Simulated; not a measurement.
# VO2F (Cc): F_O (site 1), q = +1, part 2 of 2

One charge state (+1) of a antisite in VO2F (Cc), run in a cell of 64 host atoms with 1 O taken out and 1 F put in.

Plane-wave PAW DFT, PBEsol; relaxation and single points of a defect supercell at fixed charge in a uniform background.

So far: Set-up; Geometry, PBEsol.

## 3. Single point

Level of this step: plane-wave PAW DFT, PBEsol; single point of a charged defect supercell on the structure relaxed with PBEsol.

The relaxed structure is kept and the sampling changed to a 2×2×2 shifted mesh. This run also reports how far each state near the gap is spread.

The sampling is now a 2×2×2 shifted mesh.

qp1.point/input.yaml reads:

```yaml
crystal:
  checkpoint: "../qp1.relax.run"
  host: checkpoint
total_charge: 1
basis:
  ecutwfc: 420
  xc_grid: 2
hamiltonian:
  xc: pbesol
kpoints:
  mp_grid: { grid: [2, 2, 2], shift: [0.5, 0.5, 0.5] }
scf:
  occupations: { method: fermi_dirac, width: 0.01 }
  max_iter: 80
output:
  forces: true
  eigenvalues: true
  charged_corrections:
    epsilon: [[5.36, 0.0, -1.05], [0.0, 4.78, 0.0], [-1.05, 0.0, 5.39]]
    static_epsilon: [[25.77, 0.0, -18.98], [0.0, 17.42, 0.0], [-18.98, 0.0, 27.15]]
    defect_position: [0.515568, 0.495136, 0.529416]
  eigenstates: { localisation: true }
  populations: true
  band_densities: [{ bands: [v1, v1] }, { bands: [c1, c1] }]
  write_density: true
  write_potential: true
  volumetric_format: npy
checkpoint:
  read: "../qp1.relax.run"
  write: "../qp1.point.run"
  compress: false
  write_wavefunctions: false
  write_every: 100000
```

Launch:

```console
$ dft run input.yaml --threads 4 --pin off --max-ram 7536MiB --backend cpu --events-out ev --progress --plain --runs-dir out
```

Numbers of over 12 decimals in the logs are rounded to 6 here.

The log of the run:

```text
[...]
crystal.checkpoint: the structure is that of <dir>, a `relax` run, at its step 9: its result, under pbesol at a charge of 1 e; 64 atoms read, 0 with a starting moment; crystal.structure_sha256 for this input is
[...]
Crystal: 64 atoms, lattice volume = 803.695 Å³
Basis set: ecut = 420 eV, 15709 PW (Γ), exchange–correlation on 144×144×144 points (8 copies of the dense FFT grid, shifted against one another)
Bands: 320, of which v1, the nominal top of the filled ones, is band 256 counted from 1 (255 counted from 0)
Symmetry: 1 space group operations
[...]
k-points: 4 of 8 (time reversal used)
[...]
Stability of the state it starts from, as read at its close in the unpolarized treatment: not read negative (Ritz values of 1 − χ₀K, real part plus size of imaginary part, from 1.0 to 1.1, by its mixing steps under no symmetry)
[...]
iter 1 solved again at ethr=5.34e-7 eV; its pass at ethr=3.10e-3 eV (dr2=2.74e-3 eV) is discarded
[...]
SCF iter   9: F=-77195.793538 eV  HF=-77195.793538 eV  |F-HF|=2.35e-8  |Δ(HF+E_count)|=   7.60e-8  Δρ=2.64e-6  dr2=6.11e-8  ethr=1.95e-11  ⟨swp⟩=8.0  Hψ=6790  notcnv=0
SCF 1 converged in 9 iterations: F = -77195.793538 eV  dr2 = 6.11e-8
[...]
SCF converged after 9 iterations
Free energy (F): -77195.793538 eV
[...]
Internal energy: -77195.793538 eV  (E = F + TS)
E sigma→0 (E₀):  -77195.793538 eV
Fermi energy:    4.336923 eV
[...]
--- Forces (eV/Å), atoms counted from 1 ---
  atom   1  V     -0.08708572     0.00171133     0.03305796
  atom   2  V     -0.10256321    -0.00643621     0.02834984
  [... 14 atoms left out ...]
  atom  17  V     -0.07967825    -0.00673611     0.02808232
  [... 1 atom left out ...]
  atom  19  O      0.02652311    -0.00058302     0.00558089
  [... 10 atoms left out ...]
  atom  30  F      0.01780804     0.00454578    -0.01109597
  [... 1 atom left out ...]
  atom  32  F      0.02077907    -0.00780872    -0.02800275
  [... 3 atoms left out ...]
  atom  36  O      0.03522455     0.01381902    -0.00169297
  [... 5 atoms left out ...]
  atom  42  V     -0.07053837     0.02839000     0.03818756
  [... 1 atom left out ...]
  atom  44  O      0.04825825    -0.00289439    -0.02784103
  atom  45  O      0.03021629    -0.00708314    -0.00558623
  [... 2 atoms left out ...]
  atom  48  F      0.01492419    -0.01372021    -0.01701515
  [... 12 atoms left out ...]
  atom  61  O      0.04070875    -0.00389709     0.00924084
  [... 3 atoms left out ...]
  max |Σ_I F_I| component: 3.02e-4 eV/Å
[...]
F Makov-Payne    = n/a  (the rows are of the electrons' constant alone; dft place-levels tells what screens the charge)
[...]
--- Band table (eV) ---
[...]
[... further k-points left out ...]
--- Löwdin populations: 64 sites ---
  site symbol       q [e]
     0      V     11.5782
     1      V     11.5767
  [... 14 atoms left out ...]
    16      V     11.5457
  [... 1 atom left out ...]
    18      O      6.3653
  [... 10 atoms left out ...]
    29      F      7.3977
  [... 1 atom left out ...]
    31      F      7.4540
  [... 3 atoms left out ...]
    35      O      6.4418
  [... 5 atoms left out ...]
    41      V     11.5116
  [... 1 atom left out ...]
    43      O      6.4542
    44      O      6.3188
  [... 2 atoms left out ...]
    47      F      7.4479
  [... 12 atoms left out ...]
    60      O      6.4090
  [... 3 atoms left out ...]
  spilling = 0.003015 (of n_electrons = 512.000000)
--- Band densities, each state counted as filled ---
  window                                       electrons  max residual (eV)  cut levels
  bands: [v1, v1]                               2.000000            8.0e-10           0
  bands: [c1, c1]                               2.000000             6.0e-5           0
```

Wall time 87 s (4 threads of Arm Neoverse V1, shared host); peak memory 4.6 GiB.

In the SCF lines HF is the Harris–Foulkes energy and dr2 the Hartree energy of the density residual, in eV; the loop may stop once dr2 is under the threshold and the program's other checks hold. Hψ counts applications of the Hamiltonian.

Under PBEsol at a 2×2×2 shifted mesh the largest force component on this structure is 0.12 eV/Å, so it isn't at rest in these settings.

From eigenstates.tsv, first k-point; energies on the run's zero. The participation number counts the atoms that a state is spread over, of 64; bands count from 0.

| spin | band | energy (eV) | occupation | participation | largest share on | share |
| --- | --- | --- | --- | --- | --- | --- |
| both | 250 | 3.309 | 2.00 | 22.7 | O12 | 0.12 |
| both | 251 | 3.340 | 2.00 | 26.9 | O53 | 0.06 |
| both | 252 | 3.369 | 2.00 | 28.3 | O6 | 0.07 |
| both | 253 | 3.386 | 2.00 | 29.2 | O4 | 0.06 |
| both | 254 | 3.454 | 2.00 | 27.0 | O29 | 0.06 |
| both | 255 | 3.522 | 2.00 | 29.9 | O60 | 0.06 |
| both | 256 | 4.995 | 0.00 | 5.9 | V42 | 0.30 |
| both | 257 | 5.475 | 0.00 | 8.7 | V18 | 0.20 |
| both | 258 | 5.584 | 0.00 | 14.6 | V57 | 0.09 |
| both | 259 | 5.689 | 0.00 | 14.0 | V58 | 0.10 |
| both | 260 | 5.796 | 0.00 | 6.9 | V42 | 0.25 |

Under PBEsol at the first k-point of a 2×2×2 shifted mesh, the highest filled state is spread over 30 of 64 atoms, and the lowest empty one, 1.47 eV above it, is spread over 6 of 64 atoms.

Löwdin populations of the atoms near the centre, and their excess over far atoms of the same element, which can also hold differences between inequivalent host sites (the log counts sites from 0):

| atom | distance from the centre (Å) | electrons | excess |
| --- | --- | --- | --- |
| F30 | 0.11 | 7.398 | -0.051 |
| V42 | 1.85 | 11.512 | -0.067 |
| V17 | 1.93 | 11.546 | -0.033 |
| F32 | 2.52 | 7.454 | 0.006 |
| O44 | 2.54 | 6.454 | 0.033 |
| O19 | 2.59 | 6.365 | -0.056 |
| O45 | 2.60 | 6.319 | -0.103 |
| F48 | 2.63 | 7.448 | -0.001 |

Smooth density of the highest filled band in the bc plane at fractional x = 0.516, through the centre, with atoms of O and F within 0.45 Å of it.

Values in units of 1e-2 Å⁻³, 13 rows by 16 columns, each cell a mean:
```
0.1 0.1 0.0 0.5 0.5 0.1 0.6 1.5 0.1 0.0 0.1 0.8 0.8 0.1 0.8 1.8
0.7 1.7 0.3 0.0 0.0 0.0 0.1 0.0 0.1 0.2 0.0 0.0 0.0 0.0 0.1 0.0
9.4 4.7 0.2 0.0 0.0 0.0 0.0 0.3 2.1 1.1 0.0 0.0 0.0 0.0 0.1 1.8
0.4 0.2 0.0 0.0 0.0 0.0 0.1 0.4 0.2 0.1 0.0 0.0 0.0 0.0 0.4 1.8
0.0 0.1 0.0 0.0 0.1 0.1 0.0 0.0 0.0 0.0 0.0 0.1 0.7 0.3 0.1 0.1
2.2 0.6 0.0 0.2 0.7 0.1 0.0 0.0 0.1 0.0 0.0 0.7 2.8 0.3 0.1 0.6
0.9 0.1 0.0 0.0 0.0 0.0 0.0 0.2 0.1 0.0 0.0 1.1 1.5 0.1 0.4 1.9
0.0 0.1 0.1 0.0 0.0 0.0 0.0 0.0 0.0 0.2 0.1 0.1 0.1 0.0 0.1 0.0
2.1 1.5 0.1 0.0 0.0 0.0 0.0 0.1 2.3 2.9 0.2 0.0 0.0 0.0 0.0 0.1
1.7 0.4 0.0 0.0 0.0 0.0 0.1 1.1 2.9 1.2 0.0 0.0 0.0 0.0 0.1 0.8
0.0 0.1 0.0 0.0 0.1 0.1 0.1 0.2 0.0 0.0 0.0 0.0 0.1 0.1 0.1 0.1
1.7 1.6 0.1 0.5 2.1 0.4 0.0 0.1 0.7 0.7 0.1 0.6 1.6 0.2 0.1 0.2
7.7 1.5 0.0 1.0 3.8 0.5 0.4 4.6 4.7 1.0 0.0 1.4 5.7 0.7 0.8 7.6
```
Columns run along b (10.5 Å), rows up along c (10.4 Å). Atoms in or near the plane, at fractional coordinates: O at (0.00, 0.03), O at (0.99, 0.53), O at (0.49, 0.03), F at (0.49, 0.52), O at (0.53, 0.28), O at (0.25, 0.06), O at (0.52, 0.78), O at (0.25, 0.56), O at (0.02, 0.28), O at (0.75, 0.06), O at (0.02, 0.78), O at (0.75, 0.56).

Smooth density of the lowest empty band in the bc plane at fractional x = 0.516, through the centre, with atoms of O and F within 0.45 Å of it.

Ten steps, logarithmic in the rise over the least value, from '_' (0.00 × 1e-2 Å⁻³) to '@' (8.20 × 1e-2 Å⁻³), each cell a mean:
```
____________________....::--==++++==::____________________
________________________..==**####++::____________________
________________________::++####**--______________________
________________________::==++**==..______________________
________________________..::==++==..______________________
______________________::--++====--..______________________
__________________..::====--++++==..______________________
__________________..::::**%%%%**--..______________________
____________________::**@@@@%%++..________________________
______________....::==##%%##++++==..______________________
______________::::..::----==%%%%==..______________________
________________________..**%%**..________________________
________________________--****--::..______________________
________________________--==----==::______________________
________________________..::--==--..______________________
__________________________::==++--________________________
__________________________--****--..______________________
________________________..--==++==::______________________
______________________..::..--==--::______________________
____________________....::++**++==..______________________
______________________--##%%##**--..______________________
________________....::++%%##**++--________________________
______________::--....------++++::________________________
______________....____..::--==--::..______________________
```
Columns run along b (10.5 Å), rows up along c (10.4 Å). Atoms in or near the plane, at fractional coordinates: O at (0.00, 0.03), O at (0.99, 0.53), O at (0.49, 0.03), F at (0.49, 0.52), O at (0.53, 0.28), O at (0.25, 0.06), O at (0.52, 0.78), O at (0.25, 0.56), O at (0.02, 0.28), O at (0.75, 0.06), O at (0.02, 0.78), O at (0.75, 0.56).

Electrostatic potential energy in the bc plane at fractional x = 0.516, through the centre, with atoms of O and F within 0.45 Å of it. With pseudopotentials it is smooth inside the atoms' cores, unlike the true potential.

Ten even steps from '0' (-38 eV) to '9' (12 eV), each cell a mean:
```
58888878999973368888878999853
88889999999998888889999999998
88899999999999888899999999999
43699999999999744899999999998
00599999999996102899999999983
03899999999983005999999999961
58999999999985369999999999974
89999999999877789999999998877
89999999888766889999998887656
45899984247777657999963376566
02799840158884004999610277751
04888832589961016888512788830
68888888999962368888889999843
88889999999998888889999999998
88899999999999988899999999999
43699999999999744799999999998
00699999999997201799999999983
03899999999994004999999999961
68999999999986469999999999974
89999999999877789999999998877
88999999888756789999999887656
44899984247656656999973376566
01799840047774004899710277761
04888821488861016888512688830
```
Columns run along b (10.5 Å; values clipped at the 3rd and 97th percentile), rows up along c (10.4 Å). Atoms in or near the plane, at fractional coordinates: O at (0.00, 0.03), O at (0.99, 0.53), O at (0.49, 0.03), F at (0.49, 0.52), O at (0.53, 0.28), O at (0.25, 0.06), O at (0.52, 0.78), O at (0.25, 0.56), O at (0.02, 0.28), O at (0.75, 0.06), O at (0.02, 0.78), O at (0.75, 0.56).

From the caveats of place-levels on the PBEsol run of this state at a 2×2×2 shifted mesh, each cut to its opening words:

- charge +1: it parts from the run at its places by a charge that spreads by about 2.3 Å along one vector (1.5 Å or more is wide), by its potential at epsilon [[5.36, 0, [...]
- charge +1: the far atoms show a dipole or second moment of the defect's charge, for which the correction takes or leaves out 0.07 eV: further moments aren't read, and the [...]
- charge +1: its sublattices stand up to 0.0278 Å off the host's, which by the two runs' forces adds about -0.02 eV to its energy against the host's, and moves the band [...]
- charge +1: its displacements don't fall off away from the defect: farther atoms stand 0.051 Å off the host's places

## 4. Summary of results

```yaml
charge: +1
total_moment: none, the run has no spin polarisation
energy_gained_in_the_first_finished_relaxation_of_this_state_as_set_up: 2.19 eV, from the randomly displaced start
largest_displacement_from_the_ideal_sites: 0.18 Å
neighbours_of_f30: V 1.87, V 1.93, F 2.56, F 2.59, O 2.60, O 2.61, O 2.62, O 2.63, O 2.66 Å
move_of_f30_off_its_site: 0.11 Å
highest_filled_state_at_the_first_k_point: spread over 30 of 64 atoms
lowest_empty_state_at_the_first_k_point: 1.47 eV above it, spread over 6 of 64 atoms
```

In words: At charge +1 the cell relaxes by 2.19 eV from its start (a figure that depends in part on that start) in its first finished relaxation; after the last one (PBEsol) atoms stand up to 0.18 Å from the ideal sites; at the first k-point the highest filled state is spread over 30 of 64 atoms and the lowest empty one lies 1.47 eV above it. place-levels (PBEsol) holds charge +1 at 0 μB, and puts (+1/0) at 1.23 eV above the valence top, with a gap of 1.58 eV. The energy fell by 2.188 eV from the randomly displaced start; against the sites as typed, V42 ends farthest off, by 0.18 Å, once the mean shift is taken out. Against a neutral run at the same places, place-levels reads the difference in charge as wide (2.34 Å where it is widest against the cell, wide from 1.48 Å); the carrier so read can be that of either run. Keep in mind: PBEsol makes the gap too small and tends to spread out bound carriers; force components of up to 0.12 eV/Å remain in a run at the final settings.

[Logs are printed without paths, hosts, clocks, repeated set-up lines and the standing remarks that a program may print on its own settings, such as how far it seeks lower states.]

[Hosts, paths, dates, database ids (printed as entryN), source tags and the programs' standing remarks are cut or masked in the printed files.]

[A defect's name tells the site on which it was built; relaxed atoms can leave that site.]

[For some hosts the program warned that the k-mesh of the response run may be too coarse for force constants and the static dielectric constant; such warnings are not shown here.]
